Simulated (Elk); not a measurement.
An input for Elk 11.2.3 (patched build) (BeSe (F-43m)):

```
tasks
  180

xctype
  20

rgkmax
  7.0

gmaxvr
  14.0

lmaxo
  7

lorbcnd
  .true.

tshift
  .false.

ngridk
  6 6 6

vkloff
  0.05 0.15 0.25

nempty
  10

swidth
  0.00551

scissor
  0.04092

gmaxrf
  2.5

wplot
  296 100 0
  0.0 0.5443

optcomp
  1 1
  2 2
  3 3

sppath
  './'

avec
  0.0000000000 4.7904557259 4.7904557259
  4.7904557259 -0.0000000000 4.7904557259
  4.7904557259 4.7904557259 -0.0000000000

atoms
  2
  'Be.in'
  1
  0.0000000000 0.0000000000 0.0000000000
  'Se.in'
  1
  0.2500000000 0.2500000000 0.2500000000
```

The database entry behind the starting cell differs from later determinations by our own check (about 1.3 % short), so it need not match the best structure at ambient conditions.

```sh
OMP_NUM_THREADS=8 elk > log
```

**Question.** How long will it take on 8 threads of Intel Xeon 6975P-C (Granite Rapids), shared host, and how much memory?

It took 1.7 min; on shared hardware allow 51 s to 3.4 min. Peak host memory was 0.11 GiB.

[Paths, hosts, dates, memory and timing lines, banners, echoed tables and standing remarks are left out of the program output.]

[Logs are printed without paths, hosts, clocks, repeated set-up lines and the standing remarks that a program may print on its own settings, such as how far it seeks lower states.]

[Runs of the session that timed out or met a known fault of the program may be left out.]

[Hosts, paths, dates, database ids (printed as entryN), source tags and the programs' standing remarks are cut or masked in the printed files.]
